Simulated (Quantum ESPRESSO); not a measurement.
# Li2O (Fm-3m): phonons by level of theory, part 4 of 7

Wanted: the same phonon run on Li2O (Fm-3m) at several levels.

Quantum ESPRESSO 7.5; DFT LDA, scalar-relativistic, plane waves, PseudoDojo norm-conserving pseudopotentials.

So far, mean static dielectric tensor (ions relaxed, fixed cell): step 6 (zone-centre analysis) 6.89; step 11 (PBE PseudoDojo norm-conserving, cell volume +9.0 %) 7.76.

## (13) Check by a frozen phonon, PBE, PseudoDojo NC

Level of this step: DFT PBE, scalar-relativistic, plane waves, PseudoDojo norm-conserving pseudopotentials (Quantum ESPRESSO).

The atoms are moved along one mode, by 0.015 Å at most in any Cartesian component, and the restoring forces give its frequency without the response code: a check of the response kernel of this functional.

The input, frozen.in:

```
&control
   calculation = 'scf'
   prefix = 'x'
   outdir = './tmp'
   pseudo_dir = './pseudo'
   tprnfor = .true.
/
&system
   ibrav = 2
   celldm(1) = 8.73505399
   nat = 3
   ntyp = 2
   ecutwfc = 84.0
   occupations = 'fixed'
   nbnd = 8
/
&electrons
   conv_thr = 1.0d-11
   mixing_beta = 0.7
   electron_maxstep = 100
/
ATOMIC_SPECIES
 Li      6.9400  Li.upf
 O      15.9990  O.upf
ATOMIC_POSITIONS crystal
 Li     0.755366247   0.744633753   0.751123900
 Li     0.255366247   0.244633753   0.251123900
 O     -0.004655491   0.004655491  -0.000975117
K_POINTS automatic
 12 12 12 0 0 0
```

Run with:

```sh
> OMP_NUM_THREADS=1 mpirun -n 4 pw.x -nk 4 -in frozen.in > frozen.out
```

Log:

```text
[banners, grids, parts of the stress and lines that vanish by symmetry left out]
[banner, memory and clock lines left out]
Program PWSCF v.7.5

[...]
kinetic-energy cutoff     =      84.0000  Ry
     charge density cutoff     =     336.0000  Ry
     scf convergence threshold =      1.0E-11
[...]
Exchange-correlation= PBE
                           (   1   4   3   4   0   0   0)
[...]
2 Sym. Ops. (no inversion) found
[...]
number of k points=   476
[...]
End of self-consistent calculation
[...]
highest occupied, lowest unoccupied level (ev):     2.7885    7.7886
!    total energy              =     -62.13885222 Ry
[...]
convergence has been achieved in  12 iterations
[...]
atom    1 type  1   force =     0.00270364    0.00177161    0.00019433
     atom    2 type  1   force =     0.00270364    0.00177161   -0.00019433
     atom    3 type  2   force =    -0.00540727   -0.00354321    0.00000000
     Total force =     0.007922     Total SCF correction =     0.000000

     XML data file, charge density, pseudopotentials, collected wavefunctions
```

Wall time 38 s (4 MPI ranks of Arm Neoverse V2, shared host); 2.5 min of CPU time.

Numbers from this step:

```
gap on the k-mesh              : 5.000 eV
frequency from the forces      : 426.3 cm⁻¹
frequency from linear response : 425.8 cm⁻¹
```

The forces give 426.3 cm⁻¹ against 425.8 cm⁻¹ from linear response after the sum rule.

## (14) Relaxation, PBE+D3(BJ), GBRV ultrasoft

The potential files change with the level, under the same file names as before.

This step: DFT PBE+D3(BJ), scalar-relativistic, plane waves, GBRV ultrasoft pseudopotentials (Quantum ESPRESSO 7.5).

The input, relax.in:

```
&control
   calculation = 'vc-relax'
   prefix = 'x'
   outdir = './tmp'
   pseudo_dir = './pseudo'
   tprnfor = .true.
   tstress = .true.
   forc_conv_thr = 2.0d-05
   etot_conv_thr = 1.0d-07
   nstep = 40
/
&system
   ibrav = 2
   celldm(1) = 8.48694085
   nat = 3
   ntyp = 2
   ecutwfc = 54
   ecutrho = 324.0
   occupations = 'fixed'
   nbnd = 8
   vdw_corr = 'grimme-d3'
   dftd3_version = 4
   dftd3_threebody = .false.
/
&electrons
   conv_thr = 1.0d-11
   mixing_beta = 0.7
   electron_maxstep = 100
/
&ions
/
&cell
   press_conv_thr = 0.2
/
ATOMIC_SPECIES
 Li      6.9400  Li.upf
 O      15.9990  O.upf
ATOMIC_POSITIONS crystal
 Li     0.750000000   0.750000000   0.750000000
 Li     0.250000000   0.250000000   0.250000000
 O      0.000000000   0.000000000   0.000000000
K_POINTS automatic
 10 10 10 0 0 0
```

Run with:

```sh
> OMP_NUM_THREADS=1 mpirun -n 4 pw.x -nk 4 -in relax.in > relax.out
```

Log:

```text
[banners, grids, parts of the stress and lines that vanish by symmetry left out]
[banner, memory and clock lines left out]
Program PWSCF v.7.5

[...]
kinetic-energy cutoff     =      54.0000  Ry
     charge density cutoff     =     324.0000  Ry
     scf convergence threshold =      1.0E-11
[...]
energy convergence thresh.=      1.0E-07
     force convergence thresh. =      2.0E-05
     press convergence thresh. =      2.0E-01
     Exchange-correlation= SLA  PW   PBE  PBE
                           (   1   4   3   4   0   0   0)
[...]
48 Sym. Ops., with inversion, found
[...]
number of k points=    47
[...]
End of self-consistent calculation
[...]
highest occupied, lowest unoccupied level (ev):     3.3813    8.5473
!    total energy              =     -61.56572702 Ry
[...]
convergence has been achieved in  11 iterations
[...]
scf convergence threshold =      1.0E-13
[...]
press convergence thresh. =      2.0E-01
     Exchange-correlation= SLA  PW   PBE  PBE
                           (   1   4   3   4   0   0   0)
[...]
48 Sym. Ops., with inversion, found
[...]
number of k points=    47
[...]
c_bands:  1 eigenvalues not converged
[...]
End of self-consistent calculation
[...]
highest occupied, lowest unoccupied level (ev):     3.2296    8.3559
!    total energy              =     -61.56597055 Ry
[...]
convergence has been achieved in  13 iterations
[...]
atom    1 type  1   force =    -0.00000000   -0.00000000   -0.00000000
     atom    2 type  1   force =     0.00000000    0.00000000    0.00000000
     atom    3 type  2   force =     0.00000000    0.00000000   -0.00000000
     Total force =     0.000000     Total SCF correction =     0.000000
[...]
total   stress  (Ry/bohr**3)                   (kbar)     P=        0.09
[...]
XML data file, charge density, pseudopotentials, collected wavefunctions
```

Elapsed: 11 s, on 4 MPI ranks.

Relaxation path:

| step | energy less that of the first step (eV) | largest force (eV/Å) | pressure (GPa) | volume (Å³) |
| --- | --- | --- | --- | --- |
| 1 | 0.0000 | 0.0000 | 1.96 | 22.65 |
| 2 | -0.0021 | 0.0000 | 1.00 | 22.87 |
| 3 | -0.0029 | 0.0000 | 0.03 | 23.11 |
| 4 | -0.0029 | 0.0000 | 0.00 | 23.12 |
| 5 | -0.0033 | 0.0000 | 0.01 | 23.12 |

| conventional cell, symmetrised | before | after | change |
| --- | --- | --- | --- |
| a (Å) | 4.491 | 4.522 | +0.7 % |
| b (Å) | 4.491 | 4.522 | +0.7 % |
| c (Å) | 4.491 | 4.522 | +0.7 % |
| volume (Å³/atom) | 7.55 | 7.71 | +2.1 % |

Final coordinates:

```
CELL_PARAMETERS angstrom
-2.26112 0.00000 2.26112
0.00000 2.26112 2.26112
-2.26112 2.26112 0.00000
ATOMIC_POSITIONS crystal
Li 0.75000 0.75000 0.75000
Li 0.25000 0.25000 0.25000
O 0.00000 0.00000 0.00000
```

Read from the output:

```yaml
volume_per_atom: 7.707 Å³
pressure: 0.009 GPa
gap_on_the_k_mesh: 5.126 eV
```

The volume changes by +2.1 % from the cell with which this run began.

## (15) Ground state, PBE+D3(BJ), GBRV ultrasoft

The input, scf.in:

```
&control
   calculation = 'scf'
   prefix = 'x'
   outdir = './tmp'
   pseudo_dir = './pseudo'
   tprnfor = .true.
   tstress = .true.
/
&system
   ibrav = 2
   celldm(1) = 8.54579756
   nat = 3
   ntyp = 2
   ecutwfc = 45.0
   ecutrho = 270.0
   occupations = 'fixed'
   nbnd = 8
   vdw_corr = 'grimme-d3'
   dftd3_version = 4
   dftd3_threebody = .false.
/
&electrons
   conv_thr = 1.0d-12
   mixing_beta = 0.7
   electron_maxstep = 100
/
ATOMIC_SPECIES
 Li      6.9400  Li.upf
 O      15.9990  O.upf
ATOMIC_POSITIONS crystal
 Li     0.750000000   0.750000000   0.750000000
 Li     0.250000000   0.250000000   0.250000000
 O      0.000000000   0.000000000   0.000000000
K_POINTS automatic
 12 12 12 0 0 0
```

Run with:

```sh
> OMP_NUM_THREADS=1 mpirun -n 4 pw.x -nk 4 -in scf.in > scf.out
```

Log:

```text
[banners, grids, parts of the stress and lines that vanish by symmetry left out]
[banner, memory and clock lines left out]
Program PWSCF v.7.5

[...]
kinetic-energy cutoff     =      45.0000  Ry
     charge density cutoff     =     270.0000  Ry
     scf convergence threshold =      1.0E-12
[...]
Exchange-correlation= SLA  PW   PBE  PBE
                           (   1   4   3   4   0   0   0)
[...]
48 Sym. Ops., with inversion, found
[...]
number of k points=    72
[...]
End of self-consistent calculation
[...]
highest occupied, lowest unoccupied level (ev):     3.2297    8.3561
!    total energy              =     -61.56553187 Ry
[...]
convergence has been achieved in  15 iterations
[...]
atom    1 type  1   force =     0.00000000    0.00000000    0.00000000
     atom    2 type  1   force =    -0.00000000   -0.00000000   -0.00000000
     atom    3 type  2   force =    -0.00000000   -0.00000000   -0.00000000
     Total force =     0.000000     Total SCF correction =     0.000000
[...]
total   stress  (Ry/bohr**3)                   (kbar)     P=        0.97
[...]
XML data file, charge density, pseudopotentials, collected wavefunctions
```

Wall time 3.1 s (4 MPI ranks); 12 s of CPU time.

This step gave:

* pressure: 0.09700 GPa

## (16) Hessian of the dispersion term, PBE+D3(BJ), GBRV ultrasoft

The dispersion term is no part of the electronic response, so its second derivatives are made apart and read by ph.x.

The input, d3hess.in:

```
&input
   prefix = 'x'
   outdir = './tmp'
   step = 0.001
/
```

Run with:

```sh
> d3hess.x -in d3hess.in > d3hess.out
```

Log:

```text
[banner, memory and clock lines left out]
Program d3hess v.7.5

     ./tmp/x.save/

     IMPORTANT: XC functional enforced from input :
     Exchange-correlation= PBE
                           (   1   4   3   4   0   0   0)
     Any further DFT definition will be discarded
     Please, verify this is what you really want

     G-vector sticks info

     Check: negative core charge=   -0.000003

     Differentiation step:           0.001000000000
     DFT-D3 version:    4
     DFT-D3 threebody: F
     Using a general (and memory consuming) algorithm for any q

 |G(force)| =   1.7954581289664272E-002  supercell gradient
 |G(force)| =   3.5715872021452829E-008  supercell gradient for atoms in the unit cell
 |G(force)| =   3.5715872021452829E-008  unit cell gradient

     Number of images for CN:    9   9   9

     Number of images for VdW:   20  20  20

     DFT-D3 dispersion forces in the unit cell:
     atom    1 type  1   force =    -0.00000001    0.00000001    0.00000001
     atom    2 type  1   force =     0.00000001   -0.00000001   -0.00000001
     atom    3 type  2   force =    -0.00000000    0.00000000    0.00000000

     Number of cells replicated along each semiaxis:   20  20  20

     Number of cells used for Hessian allocations:   20  20  20
     Number of cells in the supercell (Hessian):     68921
     Number of atoms in the supercell (Hessian):    206763
     Hessian allocation dimensions:   5582601

     Three body terms in DFT-D3 disabled for Hessian calculation
     Displacement step:    1   1  -1

 |G(force)| =   1.9551830008605126E-002  supercell gradient
 |G(force)| =   1.1791068990772185E-007  supercell gradient for atoms in the unit cell
 |G(force)| =   1.1791068990772185E-007  unit cell gradient
     Displacement step:    1   1   1

 |G(force)| =   1.9551914121053737E-002  supercell gradient
 |G(force)| =   1.2353145294457551E-007  supercell gradient for atoms in the unit cell
 |G(force)| =   1.2353145294457551E-007  unit cell gradient
 |H(unit cell)| =   2.0457898739080716E-007
     Displacement step:    1   2  -1

 |G(force)| =   1.9551914121053442E-002  supercell gradient
 |G(force)| =   1.2353145294099838E-007  supercell gradient for atoms in the unit cell
 |G(force)| =   1.2353145294099838E-007  unit cell gradient
     Displacement step:    1   2   1

 |G(force)| =   1.9551830008605438E-002  supercell gradient
 |G(force)| =   1.1791068990627517E-007  supercell gradient for atoms in the unit cell
 |G(force)| =   1.1791068990627517E-007  unit cell gradient
 |H(unit cell)| =   2.0457898739033089E-007
     Displacement step:    1   3  -1

 |G(force)| =   1.9551914121053473E-002  supercell gradient
 |G(force)| =   1.2353145294080386E-007  supercell gradient for atoms in the unit cell
 |G(force)| =   1.2353145294080386E-007  unit cell gradient
     Displacement step:    1   3   1

 |G(force)| =   1.9551830008605338E-002  supercell gradient
 |G(force)| =   1.1791068991321019E-007  supercell gradient for atoms in the unit cell
 |G(force)| =   1.1791068991321019E-007  unit cell gradient
 |H(unit cell)| =   2.0457898739378514E-007
     Displacement step:    2   1  -1

 |G(force)| =   1.7954366679856854E-002  supercell gradient
 |G(force)| =   1.2609193139911417E-007  supercell gradient for atoms in the unit cell
 |G(force)| =   1.2609193139911417E-007  unit cell gradient
     Displacement step:    2   1   1

 |G(force)| =   1.7955025870332604E-002  supercell gradient
 |G(force)| =   1.1535014952453252E-007  supercell gradient for atoms in the unit cell
 |G(force)| =   1.1535014952453252E-007  unit cell gradient
 |H(unit cell)| =   2.0457897271967569E-007
     Displacement step:    2   2  -1

 |G(force)| =   1.7955025870332746E-002  supercell gradient
 |G(force)| =   1.1535014953370761E-007  supercell gradient for atoms in the unit cell
 |G(force)| =   1.1535014953370761E-007  unit cell gradient
     Displacement step:    2   2   1

 |G(force)| =   1.7954366679856313E-002  supercell gradient
 |G(force)| =   1.2609193139766540E-007  supercell gradient for atoms in the unit cell
 |G(force)| =   1.2609193139766540E-007  unit cell gradient
 |H(unit cell)| =   2.0457897272077922E-007
     Displacement step:    2   3  -1

 |G(force)| =   1.7955025870333065E-002  supercell gradient
 |G(force)| =   1.1535014952524789E-007  supercell gradient for atoms in the unit cell
 |G(force)| =   1.1535014952524789E-007  unit cell gradient
     Displacement step:    2   3   1

 |G(force)| =   1.7954366679856216E-002  supercell gradient
 |G(force)| =   1.2609193140093794E-007  supercell gradient for atoms in the unit cell
 |G(force)| =   1.2609193140093794E-007  unit cell gradient
 |H(unit cell)| =   2.0457897271892723E-007
     Displacement step:    3   1  -1

 |G(force)| =   1.6637735093335462E-002  supercell gradient
 |G(force)| =   5.1564937110698466E-008  supercell gradient for atoms in the unit cell
 |G(force)| =   5.1564937110698466E-008  unit cell gradient
     Displacement step:    3   1   1

 |G(force)| =   1.6637981563853294E-002  supercell gradient
 |G(force)| =   5.0284819542779542E-008  supercell gradient for atoms in the unit cell
 |G(force)| =   5.0284819542779542E-008  unit cell gradient
 |H(unit cell)| =   6.8512417019471675E-008
     Displacement step:    3   2  -1

 |G(force)| =   1.6637981563852981E-002  supercell gradient
 |G(force)| =   5.0284819541775437E-008  supercell gradient for atoms in the unit cell
 |G(force)| =   5.0284819541775437E-008  unit cell gradient
     Displacement step:    3   2   1

 |G(force)| =   1.6637735093335389E-002  supercell gradient
 |G(force)| =   5.1564937111479530E-008  supercell gradient for atoms in the unit cell
 |G(force)| =   5.1564937111479530E-008  unit cell gradient
 |H(unit cell)| =   6.8512417017104602E-008
     Displacement step:    3   3  -1

 |G(force)| =   1.6637981563853026E-002  supercell gradient
 |G(force)| =   5.0284819540143046E-008  supercell gradient for atoms in the unit cell
 |G(force)| =   5.0284819540143046E-008  unit cell gradient
     Displacement step:    3   3   1

 |G(force)| =   1.6637735093335337E-002  supercell gradient
 |G(force)| =   5.1564937108539141E-008  supercell gradient for atoms in the unit cell
 |G(force)| =   5.1564937108539141E-008  unit cell gradient
 |H(unit cell)| =   6.8512417014264633E-008

     Writing Hessian on file: ./tmp/x.hess

Note: The following floating-point exceptions are signalling: IEEE_UNDERFLOW_FLAG
```

Elapsed: 3 s, on 1 thread.

## (17) Linear response at Γ, PBE+D3(BJ), GBRV ultrasoft

It starts from a fresh copy of the ground state of step 15.

The input, ph.in:

```
phonons
&inputph
   prefix = 'x'
   outdir = './tmp'
   fildyn = 'g.dyn'
   tr2_ph = 1.0d-18
   epsil = .true.
/
0.000000000000 0.000000000000 0.000000000000
```

Run with:

```sh
> OMP_NUM_THREADS=1 mpirun -n 4 ph.x -nk 4 -in ph.in > ph.out
```

Log:

```text
[banners, grids, parts of the stress and lines that vanish by symmetry left out]
[banner, memory and clock lines left out]
Program PHONON v.7.5

[...]
Exchange-correlation= PBE
                           (   1   4   3   4   0   0   0)
[...]
kinetic-energy cut-off    =      45.0000  Ry
     charge density cut-off    =     270.0000  Ry
     convergence threshold     =      1.0E-18
[...]
Exchange-correlation= PBE
                           (   1   4   3   4   0   0   0)
[...]
q = (   0.0000000   0.0000000   0.0000000 )
     49 Sym.Ops. (with q -> -q+G )
     G cutoff =  499.4698  (  11647 G-vectors)     FFT grid: ( 32, 32, 32)
     G cutoff =  332.9799  (   6375 G-vectors)  smooth grid: ( 25, 25, 25)
     number of k points=    72
[...]
Mode symmetry, O_h (m-3m)  point group:
[...]
Dielectric constant
[...]
End of electric fields calculation
          Dielectric constant in cartesian axis
[...]
Effective charges Sum: Mean:       -0.01335
[...]
Effective charges (d Force / dE) in cartesian axis with asr applied:
           atom    1  Li    Mean Z*:        0.89382
[...]
atom    2  Li    Mean Z*:        0.89382
[...]
atom    3  O     Mean Z*:       -1.78765
[...]
q = (    0.000000000   0.000000000   0.000000000 )
[...]
freq (    1) =      -0.496531 [THz] =     -16.562496 [cm-1]
     freq (    2) =      -0.496531 [THz] =     -16.562496 [cm-1]
     freq (    3) =      -0.496531 [THz] =     -16.562496 [cm-1]
     freq (    4) =      14.426284 [THz] =     481.209051 [cm-1]
     freq (    5) =      14.426284 [THz] =     481.209051 [cm-1]
     freq (    6) =      14.426284 [THz] =     481.209051 [cm-1]
     freq (    7) =      16.791847 [THz] =     560.115717 [cm-1]
     freq (    8) =      16.791847 [THz] =     560.115717 [cm-1]
     freq (    9) =      16.791847 [THz] =     560.115717 [cm-1]
[...]
Mode symmetry, O_h (m-3m)  point group:
     freq (   1-   3) =        -16.6  [cm-1]   --> T_1u G_15  G_4- I
     freq (   4-   6) =        481.2  [cm-1]   --> T_1u G_15  G_4- I
     freq (   7-   9) =        560.1  [cm-1]   --> T_2g G_25' G_5+ R
```

The job ended after 46 s (4 MPI ranks; 3.1 min of CPU time).

Read from the output:

```yaml
miss_of_the_charge_sum_rule: 0.01336 e
largest_acoustic_frequency_at_the_zone_centre_before_the_sum_rule: -16.56 cm⁻¹
highest_optical_zone_centre_mode_no_lo_to_term: 560.1 cm⁻¹
lowest_optical_zone_centre_mode: 481.2 cm⁻¹
mean_high_frequency_dielectric_constant: 2.894
largest_born_charge_in_size_third_of_the_trace: 1.792 e
```

Born charge (rows field, columns displacement), before the sum rule (e), principal values of the symmetric part by kind of site:

| atom | atoms with these values | low | middle | high | mean |
| --- | --- | --- | --- | --- | --- |
| Li1 | 2 | 0.89 | 0.89 | 0.89 | 0.89 |
| O3 | 1 | -1.79 | -1.79 | -1.79 | -1.79 |

In full for Li1:

```
0.89 0.00 0.00
0.00 0.89 0.00
0.00 0.00 0.89
```

The acoustic modes at Γ come out as far as 16.6 cm⁻¹ from zero, where they should vanish, a sizeable error of basis and grid; the Born charges miss their sum rule by 0.013 e, which is good.

## (18) Zone-centre analysis, PBE+D3(BJ), GBRV ultrasoft

The input, dynmat.in:

```
&input
   fildyn = 'g.dyn'
   asr = 'simple'
   fileig = 'dynmat.eig'
   lperm = .true.
/
```

Run with:

```sh
> dynmat.x -in dynmat.in > dynmat.out
```

Log:

```text
[banners, grids, parts of the stress and lines that vanish by symmetry left out]
[banner, memory and clock lines left out]
Program DYNMAT v.7.5

     Reading Dynamical Matrix from file g.dyn
     ...Force constants read
     ...epsilon and Z* read
     A direction for q was not specified:TO-LO splitting will be absent

     Polarizability (A^3 units)
     multiply by 0.612940 for Clausius-Mossotti correction
         3.485560   -0.000000    0.000000
        -0.000000    3.485560   -0.000000
[...]
IR activities are in (D/A)^2/amu units

# mode   [cm-1]    [THz]      IR
    1     -0.00   -0.0000    0.0000
    2     -0.00   -0.0000    0.0000
[...]
8    560.74   16.8105    0.0000
    9    560.74   16.8105    0.0000

Electronic dielectric permittivity tensor (relative, adimensional)
[...]
... with zone-center polar mode contributions
[...]
-0.000000    6.840675    0.000000
        -0.000000    0.000000    6.840675

[end of the log left out, with the tail of the file of modes that dynmat.x writes under the same name]
```

Run time: 0.47 s. Hardware: 1 thread.

Numbers from this step:

- highest optical zone-centre mode (no LO-TO term): 560.7 cm⁻¹
- lowest optical zone-centre mode: 481.6 cm⁻¹
- mean static dielectric constant: 6.841

Unit eigenvectors of the mass-weighted matrix after the sum rule; no LO-TO term. Modes at Γ, with each element's share of the kinetic energy:

| mode | frequency (cm⁻¹) | symmetry | Li % | O % |
| --- | --- | --- | --- | --- |
| 1 | 0.0 | acoustic | 46 | 54 |
| 2 | 0.0 | acoustic | 46 | 54 |
| 3 | 0.0 | acoustic | 46 | 54 |
| 4 | 481.6 | T1u | 54 | 46 |
| 5 | 481.6 | T1u | 54 | 46 |
| 6 | 481.6 | T1u | 54 | 46 |
| 7 | 560.7 | T2g | 100 | 0 |
| 8 | 560.7 | T2g | 100 | 0 |
| 9 | 560.7 | T2g | 100 | 0 |

With PBE+D3(BJ) and GBRV ultrasoft the highest optical mode lies at 561 cm⁻¹, -0.4 % from the first level, in a cell 2.1 % larger.

(Continued in part 5 of 7.)

[Host names and launcher messages were left out of these logs when they were recorded.]

[Logs are printed without paths, hosts, clocks, repeated set-up lines and the standing remarks that a program may print on its own settings, such as how far it seeks lower states.]

[Hosts, paths, dates, database ids (printed as entryN), source tags and the programs' standing remarks are cut or masked in the printed files.]
